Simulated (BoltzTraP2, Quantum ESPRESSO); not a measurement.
# C (Diamond): band edges, effective masses and transport, part 3 of 4

How do electrons and holes move in C (Diamond)? Find the band edges, their curvature and the transport coefficients against doping.

Quantum ESPRESSO 7.5; DFT PBE, scalar-relativistic, plane waves, PseudoDojo norm-conserving pseudopotentials.

So far, gap on the ground-state mesh (eV): step 2 (a first look on a coarse mesh) 4.19; step 3 (ground state) 4.21.

## 5. Locating the extrema

An extremum need not lie on a mesh point. Small steps around each candidate give slope and curvature, and a Newton step moves towards the true extremum.

bands.in

```
 &control
  verbosity = 'high'
    calculation='bands',
    prefix='x',
    outdir='./tmp',
    pseudo_dir='./pseudo',
 /
 &system
  nbnd = 12
    ibrav=0,
    nat=2,
    ntyp=1,
    ecutwfc=82.0,
    occupations='fixed',
 /
 &electrons
  diago_full_acc = .true.
  diago_thr_init = 1.0d-9
    conv_thr=1.0d-12,
    mixing_beta=0.7,
    electron_maxstep=100,
 /
ATOMIC_SPECIES
 C      12.0110  C.upf
CELL_PARAMETERS angstrom
     0.000000000    1.783370000    1.783370000
     1.783370000    0.000000000    1.783370000
     1.783370000    1.783370000    0.000000000
ATOMIC_POSITIONS crystal
 C      0.500000000   0.500000000   0.500000000
 C      0.750000000   0.750000000   0.750000000
K_POINTS crystal
 19
   0.000000000  0.375000000  0.375000000 1
   0.000000000  0.393042196  0.393042196 1
   0.018042196  0.375000000  0.393042196 1
   0.018042196  0.393042196  0.375000000 1
   0.012757759  0.387757759  0.400515518 1
  -0.012757759  0.387757759  0.375000000 1
   0.012757759  0.400515518  0.387757759 1
  -0.012757759  0.375000000  0.387757759 1
   0.025515518  0.387757759  0.387757759 1
   0.000000000  0.362242241  0.387757759 1
   0.000000000  0.356957804  0.356957804 1
  -0.018042196  0.375000000  0.356957804 1
  -0.018042196  0.356957804  0.375000000 1
  -0.012757759  0.362242241  0.349484482 1
   0.012757759  0.362242241  0.375000000 1
  -0.012757759  0.349484482  0.362242241 1
   0.012757759  0.375000000  0.362242241 1
  -0.025515518  0.362242241  0.362242241 1
   0.000000000  0.387757759  0.362242241 1
```

Run with:

```console
OMP_NUM_THREADS=1 mpirun -n 8 pw.x -nk 8 -in bands.in > bands.out
```

Log:

```text
[banner, memory and clock lines left out]
Program PWSCF v.7.5

     Atomic positions and unit cell read from directory:
     ./tmp/x.save/

     Message from routine setup:
     using ibrav=0 with symmetry is DISCOURAGED, use correct ibrav instead

     G-vector sticks info

     bravais-lattice index     =            0
     lattice parameter (alat)  =       4.7660  a.u.
     unit-cell volume          =      76.5510 (a.u.)^3
     number of atoms/cell      =            2
     number of atomic types    =            1
     number of electrons       =         8.00
     number of Kohn-Sham states=           12
     kinetic-energy cutoff     =      82.0000  Ry
     charge density cutoff     =     328.0000  Ry
     Exchange-correlation= PBE
                           (   1   4   3   4   0   0   0)

     celldm(1)=   4.766014  celldm(2)=   0.000000  celldm(3)=   0.000000
     celldm(4)=   0.000000  celldm(5)=   0.000000  celldm(6)=   0.000000

     crystal axes: (cart. coord. in units of alat)
               a(1) = (   0.000000   0.707107   0.707107 )
               a(2) = (   0.707107   0.000000   0.707107 )
               a(3) = (   0.707107   0.707107   0.000000 )

     reciprocal axes: (cart. coord. in units 2 pi/alat)
               b(1) = ( -0.707107  0.707107  0.707107 )
               b(2) = (  0.707107 -0.707107  0.707107 )
               b(3) = (  0.707107  0.707107 -0.707107 )

     PseudoPot. # 1 for C  read from file:
     ./pseudo/C.upf
     Pseudo is Norm-conserving + core correction, Zval =  4.0
     Using radial grid of 1248 points,  4 beta functions with:
                l(1) =   0
                l(2) =   0
                l(3) =   1
                l(4) =   1

     atomic species   valence    mass     pseudopotential
     C                 4.00    12.01100     C ( 1.00)

     48 Sym. Ops., with inversion, found (24 have fractional translation)

   Cartesian axes

     site n.     atom                  positions (alat units)
         1        C      tau(   1) = (   0.7071068   0.7071068   0.7071068  )
         2        C      tau(   2) = (   1.0606602   1.0606602   1.0606602  )

   Crystallographic axes

     site n.     atom                  positions (cryst. coord.)
         1        C      tau(   1) = (  0.5000000  0.5000000  0.5000000  )
         2        C      tau(   2) = (  0.7500000  0.7500000  0.7500000  )

     number of k points=    19
                       cart. coord. in units 2pi/alat
        k(    1) = (   0.5303301   0.0000000  -0.0000000), wk =   0.1052632
        k(    2) = (   0.5558456  -0.0000000   0.0000000), wk =   0.1052632
        k(    3) = (   0.5303301   0.0255155   0.0000000), wk =   0.1052632
        k(    4) = (   0.5303301   0.0000000   0.0255155), wk =   0.1052632
        k(    5) = (   0.5483723   0.0180422  -0.0000000), wk =   0.1052632
        k(    6) = (   0.5483723  -0.0180422  -0.0000000), wk =   0.1052632
        [...]

                       cryst. coord.
        k(    1) = (   0.0000000   0.3750000   0.3750000), wk =   0.1052632
        k(    2) = (  -0.0000000   0.3930422   0.3930422), wk =   0.1052632
        k(    3) = (   0.0180422   0.3750000   0.3930422), wk =   0.1052632
        k(    4) = (   0.0180422   0.3930422   0.3750000), wk =   0.1052632
        k(    5) = (   0.0127578   0.3877578   0.4005155), wk =   0.1052632
        k(    6) = (  -0.0127578   0.3877578   0.3750000), wk =   0.1052632
        [...]

     Dense  grid:     7727 G-vectors     FFT dimensions: (  32,  32,  32)

     Dynamical RAM for                 wfc:       0.18 MB

     Dynamical RAM for     wfc (w. buffer):       0.18 MB

     Dynamical RAM for           str. fact:       0.12 MB

     Dynamical RAM for           local pot:       0.00 MB

     Dynamical RAM for          nlocal pot:       0.23 MB

     Dynamical RAM for                qrad:       0.42 MB

     Dynamical RAM for          rho,v,vnew:       1.10 MB

     Dynamical RAM for           G-vectors:       0.50 MB

     Dynamical RAM for          h,s,v(r/c):       0.03 MB

     Dynamical RAM for          <psi|beta>:       0.00 MB

     Dynamical RAM for                 psi:       0.35 MB

     Dynamical RAM for                hpsi:       0.35 MB

     Dynamical RAM for      wfcinit/wfcrot:       0.35 MB

     The potential is recalculated from file :
     ./tmp/x.save/charge-density

     Starting wfcs are    8 randomized atomic wfcs +    4 random wfcs

     Band Structure Calculation
     Davidson diagonalization with overlap

     Computing kpt #:     1  of     3 on this pool

     Computing kpt #:     2  of     3 on this pool

     Computing kpt #:     3  of     3 on this pool

     ethr =  1.00E-09,  avg # of iterations = 26.3

     End of band structure calculation

          k = 0.5303 0.0000-0.0000 (   970 PWs)   bands (ev):

    -3.0774   4.7651   7.6039   7.6039  17.5481  20.1615  28.5000  28.5000
    35.2675  36.8103  46.8038  47.5801

          k = 0.5558-0.0000 0.0000 (   962 PWs)   bands (ev):

    -2.5982   4.1507   7.4544   7.4544  17.5723  19.7793  28.9086  28.9086
    35.5030  36.8692  47.2303  47.2303

          k = 0.5303 0.0255 0.0000 (   968 PWs)   bands (ev):

    -3.0667   4.7584   7.5709   7.5942  17.6009  20.2056  28.4480  28.5003
    35.2794  36.7733  46.4396  47.5408

          k = 0.5303 0.0000 0.0255 (   968 PWs)   bands (ev):

    -3.0667   4.7584   7.5709   7.5942  17.6009  20.2056  28.4480  28.5003
    35.2794  36.7733  46.4396  47.5408

     [... levels at further points cut ...]
          k = 0.5303-0.0180 0.0180 (   967 PWs)   bands (ev):

    -3.0667   4.7582   7.5523   7.6133  17.6002  20.2060  28.4715  28.4768
    35.2792  36.7739  46.4363  47.5630

     XML data file, pseudopotentials, collected wavefunctions
```

It took 0.89 s on 8 MPI ranks of Arm Neoverse V2, shared host; peak memory 0.09 GiB; 6.3 s of CPU time.

## 6. Locating the extrema

bands.in

```
 &control
  verbosity = 'high'
    calculation='bands',
    prefix='x',
    outdir='./tmp',
    pseudo_dir='./pseudo',
 /
 &system
  nbnd = 12
    ibrav=0,
    nat=2,
    ntyp=1,
    ecutwfc=82.0,
    occupations='fixed',
 /
 &electrons
  diago_full_acc = .true.
  diago_thr_init = 1.0d-9
    conv_thr=1.0d-12,
    mixing_beta=0.7,
    electron_maxstep=100,
 /
ATOMIC_SPECIES
 C      12.0110  C.upf
CELL_PARAMETERS angstrom
     0.000000000    1.783370000    1.783370000
     1.783370000    0.000000000    1.783370000
     1.783370000    1.783370000    0.000000000
ATOMIC_POSITIONS crystal
 C      0.500000000   0.500000000   0.500000000
 C      0.750000000   0.750000000   0.750000000
K_POINTS crystal
 19
   0.000000000  0.362228673  0.362228673 1
   0.000000000  0.368242738  0.368242738 1
   0.006014065  0.362228673  0.368242738 1
   0.006014065  0.368242738  0.362228673 1
   0.004252586  0.366481259  0.370733846 1
  -0.004252586  0.366481259  0.362228673 1
   0.004252586  0.370733846  0.366481259 1
  -0.004252586  0.362228673  0.366481259 1
   0.008505173  0.366481259  0.366481259 1
   0.000000000  0.357976087  0.366481259 1
   0.000000000  0.356214608  0.356214608 1
  -0.006014065  0.362228673  0.356214608 1
  -0.006014065  0.356214608  0.362228673 1
  -0.004252586  0.357976087  0.353723500 1
   0.004252586  0.357976087  0.362228673 1
  -0.004252586  0.353723500  0.357976087 1
   0.004252586  0.362228673  0.357976087 1
  -0.008505173  0.357976087  0.357976087 1
   0.000000000  0.366481259  0.357976087 1
```

Log:

```text
[banner, memory and clock lines left out]
Program PWSCF v.7.5

     Atomic positions and unit cell read from directory:
     ./tmp/x.save/

     Message from routine setup:
     using ibrav=0 with symmetry is DISCOURAGED, use correct ibrav instead

     G-vector sticks info

     bravais-lattice index     =            0
     lattice parameter (alat)  =       4.7660  a.u.
     unit-cell volume          =      76.5510 (a.u.)^3
     number of atoms/cell      =            2
     number of atomic types    =            1
     number of electrons       =         8.00
[...]
35.1765  36.7797  46.5688  47.6995

          k = 0.5123 0.0085-0.0000 (   964 PWs)   bands (ev):

    -3.4040   5.1978   7.7195   7.7226  17.5489  20.4578  28.1826  28.1885
    35.0962  36.7448  46.3316  47.7919

          k = 0.5123-0.0000 0.0085 (   964 PWs)   bands (ev):

    -3.4040   5.1978   7.7195   7.7226  17.5489  20.4578  28.1826  28.1885
    35.0962  36.7448  46.3316  47.7919

     [... levels at further points cut ...]
          k = 0.5123-0.0060 0.0060 (   965 PWs)   bands (ev):

    -3.4040   5.1978   7.7178   7.7243  17.5489  20.4578  28.1853  28.1858
    35.0962  36.7448  46.3317  47.7917

     XML data file, pseudopotentials, collected wavefunctions
```

Wall time 0.88 s (8 MPI ranks); peak memory 0.09 GiB; 6.2 s of CPU time.

## 7. Effective masses

The curvature is taken from levels at small steps around each extremum, in 13 directions and at two step lengths.

bands.in

```
 &control
  verbosity = 'high'
    calculation='bands',
    prefix='x',
    outdir='./tmp',
    pseudo_dir='./pseudo',
 /
 &system
  nbnd = 12
    ibrav=0,
    nat=2,
    ntyp=1,
    ecutwfc=82.0,
    occupations='fixed',
 /
 &electrons
  diago_full_acc = .true.
  diago_thr_init = 1.0d-9
    conv_thr=1.0d-12,
    mixing_beta=0.7,
    electron_maxstep=100,
 /
ATOMIC_SPECIES
 C      12.0110  C.upf
CELL_PARAMETERS angstrom
     0.000000000    1.783370000    1.783370000
     1.783370000    0.000000000    1.783370000
     1.783370000    1.783370000    0.000000000
ATOMIC_POSITIONS crystal
 C      0.500000000   0.500000000   0.500000000
 C      0.750000000   0.750000000   0.750000000
K_POINTS crystal
 106
   0.000000000  0.361703862  0.361703862 1
   0.000000000  0.373057148  0.373057148 1
   0.011353286  0.361703862  0.373057148 1
   0.011353286  0.373057148  0.361703862 1
   0.008027986  0.369731848  0.377759833 1
  -0.008027986  0.369731848  0.361703862 1
   0.008027986  0.377759833  0.369731848 1
  -0.008027986  0.361703862  0.369731848 1
      [... 98 more points cut here ...]
```

Log:

```text
[banner, memory and clock lines left out]
Program PWSCF v.7.5

     Atomic positions and unit cell read from directory:
     ./tmp/x.save/

     Message from routine setup:
     using ibrav=0 with symmetry is DISCOURAGED, use correct ibrav instead

     G-vector sticks info

     bravais-lattice index     =            0
     lattice parameter (alat)  =       4.7660  a.u.
     unit-cell volume          =      76.5510 (a.u.)^3
     number of atoms/cell      =            2
     number of atomic types    =            1
     number of electrons       =         8.00
     number of Kohn-Sham states=           12
     kinetic-energy cutoff     =      82.0000  Ry
     charge density cutoff     =     328.0000  Ry
     Exchange-correlation= PBE
                           (   1   4   3   4   0   0   0)

     celldm(1)=   4.766014  celldm(2)=   0.000000  celldm(3)=   0.000000
     celldm(4)=   0.000000  celldm(5)=   0.000000  celldm(6)=   0.000000

     crystal axes: (cart. coord. in units of alat)
               a(1) = (   0.000000   0.707107   0.707107 )
               a(2) = (   0.707107   0.000000   0.707107 )
               a(3) = (   0.707107   0.707107   0.000000 )

     reciprocal axes: (cart. coord. in units 2 pi/alat)
               b(1) = ( -0.707107  0.707107  0.707107 )
               b(2) = (  0.707107 -0.707107  0.707107 )
               b(3) = (  0.707107  0.707107 -0.707107 )

     PseudoPot. # 1 for C  read from file:
     ./pseudo/C.upf
     Pseudo is Norm-conserving + core correction, Zval =  4.0
     Using radial grid of 1248 points,  4 beta functions with:
                l(1) =   0
                l(2) =   0
                l(3) =   1
                l(4) =   1

     atomic species   valence    mass     pseudopotential
     C                 4.00    12.01100     C ( 1.00)

     48 Sym. Ops., with inversion, found (24 have fractional translation)

   Cartesian axes

     site n.     atom                  positions (alat units)
         1        C      tau(   1) = (   0.7071068   0.7071068   0.7071068  )
         2        C      tau(   2) = (   1.0606602   1.0606602   1.0606602  )

   Crystallographic axes

     site n.     atom                  positions (cryst. coord.)
         1        C      tau(   1) = (  0.5000000  0.5000000  0.5000000  )
         2        C      tau(   2) = (  0.7500000  0.7500000  0.7500000  )

     number of k points=   106
                       cart. coord. in units 2pi/alat
        k(    1) = (   0.5115265   0.0000000  -0.0000000), wk =   0.0188679
        k(    2) = (   0.5275825   0.0000000  -0.0000000), wk =   0.0188679
        k(    3) = (   0.5115265   0.0160560  -0.0000000), wk =   0.0188679
        k(    4) = (   0.5115265   0.0000000   0.0160560), wk =   0.0188679
        k(    5) = (   0.5228798   0.0113533   0.0000000), wk =   0.0188679
        k(    6) = (   0.5228798  -0.0113533  -0.0000000), wk =   0.0188679
        [...]

                       cryst. coord.
        k(    1) = (  -0.0000000   0.3617039   0.3617039), wk =   0.0188679
        k(    2) = (   0.0000000   0.3730571   0.3730571), wk =   0.0188679
        k(    3) = (   0.0113533   0.3617039   0.3730571), wk =   0.0188679
        k(    4) = (   0.0113533   0.3730571   0.3617039), wk =   0.0188679
        k(    5) = (   0.0080280   0.3697318   0.3777598), wk =   0.0188679
        k(    6) = (  -0.0080280   0.3697318   0.3617039), wk =   0.0188679
        [...]

     Dense  grid:     7727 G-vectors     FFT dimensions: (  32,  32,  32)

     Dynamical RAM for                 wfc:       0.18 MB

     Dynamical RAM for     wfc (w. buffer):       0.18 MB

     Dynamical RAM for           str. fact:       0.12 MB

     Dynamical RAM for           local pot:       0.00 MB

     Dynamical RAM for          nlocal pot:       0.23 MB

     Dynamical RAM for                qrad:       0.42 MB

     Dynamical RAM for          rho,v,vnew:       1.10 MB

     Dynamical RAM for           G-vectors:       0.50 MB

     Dynamical RAM for          h,s,v(r/c):       0.03 MB

     Dynamical RAM for          <psi|beta>:       0.00 MB

     Dynamical RAM for                 psi:       0.35 MB

     Dynamical RAM for                hpsi:       0.35 MB

     Dynamical RAM for      wfcinit/wfcrot:       0.35 MB

     The potential is recalculated from file :
     ./tmp/x.save/charge-density

     Starting wfcs are    8 randomized atomic wfcs +    4 random wfcs

     Band Structure Calculation
     Davidson diagonalization with overlap

     Computing kpt #:     1  of    14 on this pool

     Computing kpt #:     2  of    14 on this pool

     Computing kpt #:     3  of    14 on this pool

     Computing kpt #:     4  of    14 on this pool

     Computing kpt #:     5  of    14 on this pool

     Computing kpt #:     6  of    14 on this pool

     Computing kpt #:     7  of    14 on this pool

     Computing kpt #:     8  of    14 on this pool

     Computing kpt #:     9  of    14 on this pool

     Computing kpt #:    10  of    14 on this pool

     Computing kpt #:    11  of    14 on this pool

     Computing kpt #:    12  of    14 on this pool

     Computing kpt #:    13  of    14 on this pool

     Computing kpt #:    14  of    14 on this pool

     ethr =  1.00E-09,  avg # of iterations = 32.5

     End of band structure calculation

          k = 0.5115 0.0000-0.0000 (   966 PWs)   bands (ev):

    -3.4185   5.2167   7.7284   7.7284  17.5430  20.4653  28.1753  28.1753
    35.0873  36.7457  46.3454  47.8040

          k = 0.5276 0.0000-0.0000 (   970 PWs)   bands (ev):

    -3.1279   4.8312   7.6213   7.6213  17.5467  20.2048  28.4537  28.4537
    35.2415  36.8020  46.7358  47.6154

          k = 0.5115 0.0161-0.0000 (   966 PWs)   bands (ev):

    -3.4142   5.2125   7.7151   7.7261  17.5640  20.4824  28.1545  28.1756
    35.0930  36.7319  46.2399  47.7893

          k = 0.5115 0.0000 0.0161 (   966 PWs)   bands (ev):

    -3.4142   5.2125   7.7151   7.7261  17.5640  20.4824  28.1545  28.1756
    35.0930  36.7319  46.2399  47.7893

     [... levels at further points cut ...]
          k = 0.0070-0.0070-0.0070 (   941 PWs)   bands (ev):

    -8.1276  13.3389  13.3539  13.3539  18.9897  18.9897  18.9960  26.6908
    32.6598  40.0856  40.0856  40.9755

     XML data file, pseudopotentials, collected wavefunctions
```

Elapsed: 1.8 s, on 8 MPI ranks; peak memory 0.09 GiB; 13 s of CPU time.

This step gave:

| Item | Value |
| --- | --- |
| gap | 4.184 eV |
| least direct gap at the extrema | 5.624 eV |

Principal masses from central differences at 0.008 and 0.03 1/Å; none where several bands meet, where no mass tensor could be fitted or where the gap at the point is too small for a parabola; 0.04 and 0.08 1/Å away from Γ, where the plane-wave count jumps with k. Band extrema:

```
      band     point  k1      k2      k3  valleys in the zone  degeneracy  E - E_VBM (eV)  direct gap there (eV)  m1 (m_e)  m2 (m_e)  m3 (m_e)  DOS mass of one valley (m_e)  conductivity mass (m_e)  non-parabolicity (1/eV)
conduction  Γ-X 0.72   0  0.3617  0.3617                    6           1           4.184                  9.815     0.291     0.291      1.64                         0.517                      0.4                        -
   valence         Γ   0       0       0                    1           3               0                  5.624         -         -         -                             -                        -                        -
```

Cartesian directions of the cell. Directional masses, by row:

```
      band     point  branch from the edge  offset from the edge (eV)  m along 100 (m_e)  m along 010 (m_e)  m along 001 (m_e)  m along 110 (m_e)  m along 101 (m_e)  m along 011 (m_e)  m along 111 (m_e)
conduction  Γ-X 0.72                     1                          0               1.65               0.29               0.29              0.493              0.493              0.291              0.401
   valence         Γ                     1                          0              0.514              0.514              0.514               2.08               2.08               2.08               0.69
   valence         Γ                     2                          0              0.295              0.295              0.295              0.295              0.295              0.295               0.69
   valence         Γ                     3                          0              0.295              0.295              0.295              0.206              0.206              0.206              0.172
```

Band alignment, in eV, zero at the valence-band maximum:

```
                     energy (eV)
conduction Γ-X 0.72         4.18
          valence Γ         0.00
          valence Γ         0.00
          valence Γ         0.00
```

The refined gap is 4.184 eV, 22 meV under the value on the ground-state mesh, which misses an extremum. The valence top is threefold here, which spin–orbit coupling would split.

[end of part 3 of 4]

[Launcher and loader lines and one remark on files are left out of these logs.]

[Logs are printed without paths, hosts, clocks, repeated set-up lines and the standing remarks that a program may print on its own settings, such as how far it seeks lower states.]

[Hosts, paths, dates, database ids (printed as entryN), source tags and the programs' standing remarks are cut or masked in the printed files.]
